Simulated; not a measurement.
Computed results, one entry a study. Some values are withheld and marked by numbers in brackets.

### The (110) face of fcc Ir (12-atom slab): surface electronic structure

The cell holds 12 atoms: 12 Ir. Cell: a = 3.831 Å, b = 2.709 Å, c = 27.900 Å, α = 90.0°, β = 90.0°, γ = 90.0°. It derives from Ir. How the cell was made: stoichiometric; both faces alike.; then relaxed. Regions: L1, 1 atom (1 Ir); L2, 1 atom (1 Ir); L3, 1 atom (1 Ir); mid, 2 atoms (2 Ir); rest, 7 atoms (7 Ir). Vacuum lies along c.

```
Ir
1.0
     3.83120    0.00000    0.00000
     0.00000    2.70907    0.00000
     0.00000    0.00000   27.89987
Ir
12
Direct
  0.00000 0.00000 0.76179
  0.50000 0.50000 0.71987
  0.00000 0.00000 0.66874
  0.50000 0.50000 0.62078
  0.00000 0.00000 0.57282
  0.50000 0.50000 0.52427
  0.00000 0.00000 0.47573
  0.50000 0.50000 0.42718
  0.00000 0.00000 0.37922
  0.50000 0.50000 0.33126
  0.00000 0.00000 0.28013
  0.50000 0.50000 0.23821
```

```
method                                                                        : DFT, PBEsol, plane-wave PAW, default files, scalar-relativistic
program                                                                       : unnamed code
settings of one run                                                           : cutoff 420 eV, 10×14×1 k-mesh, Fermi-Dirac occupations, smearing width 0.05 eV, photon energies (21.2, 40.8, 1486.7, 5950) eV, gaussian fwhm 0.6 eV, lorentzian fwhm at zero 0.1 eV, sample temperature 20 K, light linear, emission gaussian fwhm 0.5 eV, DOS method Gaussian, spectral half width 0.05 eV, supercell matrix ([1, 0, 0], [0, 1, 0], [0, 0, 1]), primitive lattice ([3.8312, 0.0, 0.0], [0.0, 2.709068, 0.0], [0.0, 0.0, 27.899871]) Å, paw
cost                                                                          : 2 runs, 2.6 min in all on 4 threads of Arm Neoverse V1, shared host (the runs of this entry)
notes                                                                         : The program’s warnings: gradients without spin orbit and xc potential rough in thin density. Spin–orbit coupling is left out, which matters for the heavy atoms here.
work function                                                                 : [1]
Ir 5d centre of the filled part above −10 eV, from the plotted curve, middle  : -3.92 eV
Ir 5d centre of the filled part above −10 eV, from the plotted curve, layer 1 : -2.96 eV
Ir 5d centre of the filled part above −10 eV, from the plotted curve, layer 3 : -3.88 eV
```

**Question.** What are the withheld values?

[1] work function (Ir): 5.07 eV. The Fermi level of the (110) face of fcc Ir (12-atom slab) lies 5.07 eV below the vacuum.

[Logs are printed without paths, hosts, clocks, repeated set-up lines and the standing remarks that a program may print on its own settings, such as how far it seeks lower states.]

[Hosts, paths, dates, database ids (printed as entryN), source tags and the programs' standing remarks are cut or masked in the printed files.]

[Maps of the electrostatic potential energy from the program leave out the sawtooth potential of an applied field or a dipole correction, so their vacuum need not be flat; work functions include it.]
